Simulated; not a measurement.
**Preparing Al2O3 (R-3c) as a host crystal**

Aim: the runs on the perfect crystal Al2O3 (R-3c) that a defect calculation needs first.

Calculated with an electronic-structure code; plane-wave PAW DFT, LDA; relaxation of the host's cell and atoms, in the first sound run; inputs show where later runs differ.

### 1. The starting structure

Symmetry: R-3c, No. 167, trigonal system. The conventional cell has a = 4.805 Å, b = 4.805 Å, c = 13.116 Å, α = 90.00°, β = 90.00°, γ = 120.00°. Nearest to Al lie 6 O at 1.87 to 1.99 Å. Nearest to O lie 4 Al at 1.87 to 1.99 Å. Farther neighbours and most contacts between anions are not listed.

### 2. Host cell relaxation

Cell and atoms are relaxed together, until forces and stress fall under their thresholds.

Contents of cell/input.yaml:

```yaml
crystal:
  lattice:
    - [2.4025136, 1.3870919, 4.3720844]
    - [-2.4025136, 1.3870919, 4.3720844]
    - [0.0, -2.7741838, 4.3720844]
  atoms:
    - { symbol: Al, position: [0.647904, 0.647904, 0.647904] }
    - { symbol: Al, position: [0.852096, 0.852096, 0.852096] }
    - { symbol: Al, position: [0.147904, 0.147904, 0.147904] }
    - { symbol: Al, position: [0.352096, 0.352096, 0.352096] }
    - { symbol: O, position: [0.4438545, 0.0561455, 0.75] }
    - { symbol: O, position: [0.9438545, 0.25, 0.5561455] }
    - { symbol: O, position: [0.0561455, 0.75, 0.4438545] }
    - { symbol: O, position: [0.75, 0.4438545, 0.0561455] }
    - { symbol: O, position: [0.25, 0.5561455, 0.9438545] }
    - { symbol: O, position: [0.5561455, 0.9438545, 0.25] }
basis:
  ecutwfc: 420
  xc_grid: 2
hamiltonian:
  xc: lda
kpoints:
  mp_grid: { grid: [7, 7, 7] }
scf:
  occupations: { method: fixed }
  max_iter: 100
relax:
  f_tol: 0.005
  max_steps: 60
  cell: {}
output:
  forces: true
  stress: true
checkpoint:
  write: "../cell.run"
  compress: false
  write_wavefunctions: false
  write_every: 100000
```

On the command line:

```bash
$ dft run input.yaml --threads 4 --pin off --max-ram 7536MiB --backend cpu --events-out ev --progress --plain --runs-dir out
```

Numbers of over 12 decimals in the logs are rounded to 6 here.

Output:

```text
[... repeated set-up lines and file paths are left out, and long positions are rounded to six places ...]
Engine: dft, x86_64-unknown-linux-gnu
Pseudopotentials: kind: paw
Pseudopotential: Al, paw, valence charge 3, recommended cutoff 420 eV (normal), Al.paw
Pseudopotential: O, paw, valence charge 6, recommended cutoff 420 eV (normal), O.paw
Functional definition: SPW92
  exchange = slater_x
  correlation = pw_c
Crystal: 10 atoms, lattice volume = 87.420 Å³
Basis set: ecut = 420 eV, 1707 PW (Γ), exchange–correlation on 72×72×72 points (8 copies of the dense FFT grid, shifted against one another)
Bands: 34, of which v1, the nominal top of the filled ones, is band 24 counted from 1 (23 counted from 0)
Symmetry: 12 space group operations
Space group: R-3c (ITA 167), of the structure as read, at distance tolerance 4.4e-5 Å
k-points: 44 of 343
Non-local potential: Al, projectors of the file, l = 0: 2, l = 1: 2, l = 2: 1
Non-local potential: O, projectors of the file, l = 0: 2, l = 1: 2, l = 2: 1
PAW form: soft (Blöchl's): semilocal exchange-correlation on the pseudo side does not see the compensation charge
PAW frozen core: Al, regenerated for the run's functional, and the local potential with it (the file was generated under x = pbe(κ = 0.804, μ = 0.219515), c = pbe(β = 0.066725))
PAW frozen core: O, regenerated for the run's functional, and the local potential with it (the file was generated under x = pbe(κ = 0.804, μ = 0.219515), c = pbe(β = 0.066725))
PAW one-centre angular grid: Al, 110 points (default); XC on 64 Gauss nodes
PAW one-centre angular grid: O, 110 points (default); XC on 64 Gauss nodes
Initial density: superposition of atomic densities (neutral atoms: chi_scale 0, normalization atom), corrected by the library's trained network
Initial wavefunctions: pseudopotential atomic-orbital guess
Functional: x = slater, c = lda
SCF iter   1: F=—  HF=-5399.768232 eV  |F-HF|=—  |Δ(HF+E_count)|=         —  Δρ=1.71e-2  dr2=2.23e-1  ethr=1.77e-3  ⟨swp⟩=5.2  Hψ=5975  notcnv=0  defer=325
preconditioner: auto → Resta (q_TF=auto, 2.469 Å⁻¹)  ε∞=3.7  [insulator: Δε(μ)=5.677 eV  Ē_g=16.897 eV  n_scr=20 (ndim 8)  ℏωp=27.5 eV  f_vac=0.000  ε∞_Penn≈3.7]
SCF iter   2: F=—  HF=-5399.701780 eV  |F-HF|=—  |Δ(HF+E_count)|=   6.65e-2  Δρ=3.98e-3  dr2=5.32e-3  ethr=4.64e-4  ⟨swp⟩=2.7  Hψ=2790  notcnv=0  defer=350
SCF iter   3: F=—  HF=-5399.700204 eV  |F-HF|=—  |Δ(HF+E_count)|=   1.58e-3  Δρ=1.93e-3  dr2=1.73e-3  ethr=1.11e-5  ⟨swp⟩=2.1  Hψ=1594  notcnv=0  defer=308
automatic band count: iteration 3 solves 33 bands in place of 34: the levels show a gap, and the empty bands left out lie too high to hold charge; the band table lists the bands solved (type scf.n_extra_bands for more)
SCF iter   4: F=—  HF=-5399.699547 eV  |F-HF|=—  |Δ(HF+E_count)|=   6.57e-4  Δρ=1.31e-4  dr2=9.43e-6  ethr=3.59e-6  ⟨swp⟩=3.0  Hψ=2215  notcnv=0  defer=308
SCF iter   5: F=—  HF=-5399.699546 eV  |F-HF|=—  |Δ(HF+E_count)|=   7.16e-7  Δρ=1.72e-5  dr2=1.82e-7  ethr=1.96e-8  ⟨swp⟩=1.8  Hψ=1916  notcnv=0  defer=204
SCF iter   6: F=-5399.699546 eV  HF=-5399.699546 eV  |F-HF|=8.52e-10  |Δ(HF+E_count)|=   9.24e-9  Δρ=2.60e-6  dr2=5.94e-9  ethr=2.08e-10  ⟨swp⟩=4.0  Hψ=4525  notcnv=0
SCF 1 converged in 6 iterations: F = -5399.699546 eV  dr2 = 5.94e-9
  greatest PAW one-centre occupation: 0.853 electrons in one spin orbital (limit 2), on the O atom at site 9 (counted from 0), in its partial waves of l = 0
relax step   1: F+E_penalty+E_count = -5399.69954603 eV  Δ(F+E_penalty+E_count) = +0.000e0 eV  max|allowed force component| = 8.280e-2 eV/Å  Δτ_max = 0.0000 Å  P = -11.511 GPa  Ω = 87.420 Å³  (6 SCF iters, dr2 threshold 1.00e-7 eV, accepted)
[... the SCF cycles and remarks between the steps are left out from here to the last step ...]
relax step   2: F+E_penalty+E_count = -5399.81898937 eV  Δ(F+E_penalty+E_count) = -1.194e-1 eV  max|allowed force component| = 5.364e-2 eV/Å  Δτ_max = 0.0039 Å  P = -6.431 GPa  Ω = 85.535 Å³  energy of the carried Pulay correction = +1.372e-2 eV  (5 SCF iters, dr2 threshold 1.00e-6 eV, accepted)
relax step   3: F+E_penalty+E_count = -5399.87980903 eV  Δ(F+E_penalty+E_count) = -6.082e-2 eV  max|allowed force component| = 6.103e-2 eV/Å  Δτ_max = 0.0014 Å  P = +0.374 GPa  Ω = 83.284 Å³  energy of the carried Pulay correction = +3.050e-2 eV  (5 SCF iters, dr2 threshold 1.00e-6 eV, accepted)
relax step   4: F+E_penalty+E_count = -5399.87945490 eV  Δ(F+E_penalty+E_count) = +3.541e-4 eV  max|allowed force component| = 3.222e-2 eV/Å  Δτ_max = 0.0015 Å  P = -0.003 GPa  Ω = 83.393 Å³  energy of the carried Pulay correction = +2.968e-2 eV  (4 SCF iters, dr2 threshold 7.06e-7 eV, accepted)
relax step   5: F+E_penalty+E_count = -5399.87951229 eV  Δ(F+E_penalty+E_count) = -5.738e-5 eV  max|allowed force component| = 1.475e-2 eV/Å  Δτ_max = 0.0026 Å  P = -0.007 GPa  Ω = 83.397 Å³  energy of the carried Pulay correction = +2.965e-2 eV  (4 SCF iters, dr2 threshold 6.49e-8 eV, accepted)
relax step   6: F+E_penalty+E_count = -5399.87958553 eV  Δ(F+E_penalty+E_count) = -7.324e-5 eV  max|allowed force component| = 7.274e-5 eV/Å  Δτ_max = 0.0006 Å  P = -0.001 GPa  Ω = 83.392 Å³  energy of the carried Pulay correction = +2.968e-2 eV  (4 SCF iters, dr2 threshold 1.36e-8 eV, accepted)
relax step   7: F+E_penalty+E_count = -5399.85667206 eV  Δ(F+E_penalty+E_count) = +2.291e-2 eV  max|allowed force component| = 7.726e-4 eV/Å  Δτ_max = 0.0000 Å  P = -0.502 GPa  Ω = 83.392 Å³  stress off target by 5.05e-1 GPa  SCF on the basis re-selected at this cell (its energy is not comparable with the rows above)  (5 SCF iters)
relax step   8: F+E_penalty+E_count = -5399.85809526 eV  Δ(F+E_penalty+E_count) = -1.423e-3 eV  max|allowed force component| = 2.529e-4 eV/Å  Δτ_max = 0.0001 Å  P = -0.004 GPa  Ω = 83.235 Å³  energy of the carried Pulay correction = +1.174e-3 eV  (4 SCF iters, dr2 threshold 6.37e-7 eV, accepted)
iter 1 solved again at ethr=1.60e-8 eV; its pass at ethr=3.10e-3 eV (dr2=7.68e-6 eV) is discarded
SCF iter   1: F=—  HF=-5399.856797 eV  |F-HF|=—  |Δ(HF+E_count)|=         —  Δρ=2.70e-5  dr2=1.22e-7  ethr=1.60e-8  ⟨swp⟩=3.1  Hψ=9995  notcnv=0  defer=347
SCF iter   2: F=—  HF=-5399.856797 eV  |F-HF|=—  |Δ(HF+E_count)|=   2.07e-7  Δρ=1.24e-5  dr2=3.53e-8  ethr=2.54e-10  ⟨swp⟩=2.0  Hψ=2142  notcnv=0  defer=334
SCF iter   3: F=—  HF=-5399.856797 eV  |F-HF|=—  |Δ(HF+E_count)|=  4.82e-11  Δρ=3.99e-6  dr2=5.02e-9  ethr=7.36e-11  ⟨swp⟩=2.0  Hψ=2180  notcnv=0  defer=334
SCF iter   4: F=—  HF=-5399.856797 eV  |F-HF|=—  |Δ(HF+E_count)|=  2.56e-10  Δρ=5.87e-7  dr2=3.12e-10  ethr=1.05e-11  ⟨swp⟩=2.0  Hψ=2377  notcnv=0  defer=334
SCF iter   5: F=-5399.856797 eV  HF=-5399.856797 eV  |F-HF|=1.82e-12  |Δ(HF+E_count)|=  1.64e-11  Δρ=7.84e-8  dr2=3.27e-12  ethr=1.00e-12  ⟨swp⟩=4.0  Hψ=4660  notcnv=0
SCF 9 converged in 5 iterations: F = -5399.856797 eV  dr2 = 3.27e-12
relax step   9: F+E_penalty+E_count = -5399.85679727 eV  Δ(F+E_penalty+E_count) = +1.298e-3 eV  max|allowed force component| = 1.698e-4 eV/Å  Δτ_max = 0.0000 Å  P = -0.018 GPa  Ω = 83.235 Å³  stress off target by 1.92e-2 GPa  SCF on the basis re-selected at this cell (its energy is not comparable with the rows above)  (5 SCF iters)
basis re-selected at this cell: Δ(F+E_penalty+E_count) = +1.298e-3 eV, ΔP = -0.015 GPa vs the last step (what re-selecting the basis moved, of the pressure what is left beyond the Pulay correction that the steps carried, after the strain that the cell walked [...]
SCF converged after 5 iterations
Free energy (F): -5399.856797 eV
Harris-Foulkes:  -5399.856797 eV  (|F-HF|=1.82e-12)
Internal energy: -5399.856797 eV  (E = F + TS)
E sigma→0 (E₀):  -5399.856797 eV
Fermi energy:    7.667674 eV
--- Per-component energies (eV) ---
  E_band       = 62.476314
  E_kinetic    = 1180.602563
  E_local      = -1959.336706  (includes V_loc(G=0)·N_el)
  E_nonlocal   = 339.403666
  E_hartree    = 718.911041
  E_xc         = -605.220524
  E_vxc        = -693.434006  (∫ρ·V_xc dr)
  E_paw        = -2661.152349  (= ΣΔE_a)
  E_vpaw       = -242.596735  (= ΣTr[D̂ρ^β])
  E_aug_tail   = 0.015531  (compensation charges beyond the density's cutoff)
  E_ewald      = -2413.884414
  E_core_change = 0.804395  (= ΣΔE_core)
  E_smearing   = -0.000000  (= −TS)
  E_closure    = 0.000000  (closes the sum)
  Σ components = -5399.856797   (vs F -5399.856797, Δ=0.00e0)
--- Forces (eV/Å), atoms counted from 1 ---
  atom   1  Al     0.00000000    -0.00000000     0.00014427
  atom   2  Al     0.00000000     0.00000000    -0.00014427
  atom   3  Al    -0.00000000    -0.00000000     0.00014427
  atom   4  Al    -0.00000000    -0.00000000    -0.00014427
  atom   5  O     -0.00016979    -0.00000000    -0.00000000
  atom   6  O     -0.00008490    -0.00014705     0.00000000
  atom   7  O      0.00008490     0.00014705    -0.00000000
  atom   8  O      0.00008490    -0.00014705     0.00000000
  atom   9  O     -0.00008490     0.00014705    -0.00000000
  atom  10  O      0.00016979     0.00000000     0.00000000
  max |Σ_I F_I| component: 6.94e-18 eV/Å
--- Stress (GPa, compression-positive) ---
       -0.018082       0.000000      -0.000000
        0.000000      -0.018082       0.000000
       -0.000000       0.000000      -0.019223
  P = ⅓ Tr σ = -0.0185 GPa (-0.185 kbar)
--- Relaxed structure (7 steps of the walk, 7 accepted, 2 SCFs on fresh bases) ---
  F+E_penalty+E_count = -5399.85679727 eV   max|allowed force component| = 1.698e-4 eV/Å   (the final SCF, on the basis selected at the relaxed cell)
  cell:  # Å, volume = 83.2351 Å³
    - [2.364621, 1.365214, 4.297271]
    - [-2.364621, 1.365214, 4.297271]
    - [0, -2.730429, 4.297271]
  atoms:
    - { symbol: Al, position: [0.647975, 0.647975, 0.647975] }
    - { symbol: Al, position: [0.852025, 0.852025, 0.852025] }
    - { symbol: Al, position: [0.147975, 0.147975, 0.147975] }
    - { symbol: Al, position: [0.352025, 0.352025, 0.352025] }
    - { symbol: O, position: [0.444141, 0.055859, 0.750000] }
    - { symbol: O, position: [0.944141, 0.250000, 0.555859] }
    - { symbol: O, position: [0.055859, 0.750000, 0.444141] }
    - { symbol: O, position: [0.75, 0.444141, 0.055859] }
    - { symbol: O, position: [0.250000, 0.555859, 0.944141] }
    - { symbol: O, position: [0.555859, 0.944141, 0.250000] }
```

Elapsed: 3.8 s, on 4 threads of AMD EPYC 9R45, shared host; peak memory 0.51 GiB; 14 s of CPU time.

Relaxation path:

```
step  energy less that of the first step (eV)  largest force component (eV/Å)  pressure (GPa)  volume (Å³)
   1                                   0.0000                          0.0828          -11.51        87.42
   2                                  -0.1194                          0.0536           -6.43        85.54
   3                                  -0.1803                          0.0610            0.37        83.28
   4                                  -0.1799                          0.0322            0.00        83.39
   5                                  -0.1800                          0.0147           -0.01        83.40
   6                                  -0.1800                          0.0001            0.00        83.39
   7                                  -0.1571                          0.0008           -0.50        83.39
   8                                  -0.1585                          0.0003            0.00        83.24
  9*                                  -0.1573                          0.0002           -0.02        83.24
```

Relaxation steps marked * repeat the geometry before them on a plane-wave basis chosen anew for their cell, so energy and pressure can jump there. The log counts 2 steps on a newly chosen plane-wave basis, not all of them marked here; energy and pressure can jump at such steps.

The run keeps the 12 symmetry operations that it works with, so distortions that break them were not tested.

| conventional cell, symmetrised | before | after | change |
| --- | --- | --- | --- |
| a (Å) | 4.805 | 4.729 | -1.6 % |
| b (Å) | 4.805 | 4.729 | -1.6 % |
| c (Å) | 13.116 | 12.892 | -1.7 % |
| volume (Å³/atom) | 8.74 | 8.32 | -4.8 % |

This step gave:

| Quantity | Value |
| --- | --- |
| pressure | -0.01846 GPa |

The relaxation ends with a largest force component of 1.7e-4 eV/Å and a pressure of -0.02 GPa.

### 3. Primitive cell on a dense mesh

A dense mesh gives the host's converged energy, against which the supercell's sampling is tested.

This step: plane-wave PAW DFT, LDA; single point of the host's primitive cell on a dense mesh.

Contents of dense/input.yaml:

```yaml
crystal:
  lattice:
    - [2.3646208552, 1.3652144873, 4.2972705852]
    - [-2.3646208552, 1.3652144873, 4.2972705852]
    - [0.0, -2.7304289746, 4.2972705852]
  atoms:
    - { symbol: Al, position: [0.6479746041, 0.6479746041, 0.6479746041] }
    - { symbol: Al, position: [0.8520253959, 0.8520253959, 0.8520253959] }
    - { symbol: Al, position: [0.1479746041, 0.1479746041, 0.1479746041] }
    - { symbol: Al, position: [0.3520253959, 0.3520253959, 0.3520253959] }
    - { symbol: O, position: [0.4441413568, 0.0558586432, 0.75] }
    - { symbol: O, position: [0.9441413568, 0.25, 0.5558586432] }
    - { symbol: O, position: [0.0558586432, 0.75, 0.4441413568] }
    - { symbol: O, position: [0.75, 0.4441413568, 0.0558586432] }
    - { symbol: O, position: [0.25, 0.5558586432, 0.9441413568] }
    - { symbol: O, position: [0.5558586432, 0.9441413568, 0.25] }
basis:
  ecutwfc: 420
  xc_grid: 2
hamiltonian:
  xc: lda
kpoints:
  mp_grid: { grid: [7, 7, 7] }
scf:
  occupations: { method: fermi_dirac, width: 0.01 }
  max_iter: 80
```

Output:

```text
[...]
Crystal: 10 atoms, lattice volume = 83.235 Å³
Basis set: ecut = 420 eV, 1593 PW (Γ), exchange–correlation on 72×72×72 points (8 copies of the dense FFT grid, shifted against one another)
Bands: 34, of which v1, the nominal top of the filled ones, is band 24 counted from 1 (23 counted from 0)
Symmetry: 12 space group operations
[...]
k-points: 44 of 343
[...]
SCF iter   1: F=—  HF=-5399.924281 eV  |F-HF|=—  |Δ(HF+E_count)|=         —  Δρ=1.74e-2  dr2=2.14e-1  ethr=1.77e-3  ⟨swp⟩=7.6  Hψ=8095  notcnv=0  defer=2
[...]
SCF iter   6: F=-5399.856797 eV  HF=-5399.856797 eV  |F-HF|=9.33e-10  |Δ(HF+E_count)|=   1.51e-9  Δρ=2.31e-6  dr2=4.87e-9  ethr=2.08e-10  ⟨swp⟩=2.0  Hψ=2684  notcnv=0
SCF 1 converged in 6 iterations: F = -5399.856797 eV  dr2 = 4.87e-9
[...]
SCF converged after 6 iterations
Free energy (F): -5399.856797 eV
[...]
Internal energy: -5399.856797 eV  (E = F + TS)
E sigma→0 (E₀):  -5399.856797 eV
Fermi energy:    10.884437 eV
[...]
```

It took 0.47 s on 4 threads; peak memory 0.47 GiB.

(Part 1 of 3 ends here.)

[Logs are printed without paths, hosts, clocks, repeated set-up lines and the standing remarks that a program may print on its own settings, such as how far it seeks lower states.]

[Hosts, paths, dates, database ids (printed as entryN), source tags and the programs' standing remarks are cut or masked in the printed files.]

[Runs of the host that timed out are not shown.]

[For some hosts the program warned that the k-mesh of the response run may be too coarse for force constants and the static dielectric constant; such warnings are not always shown.]
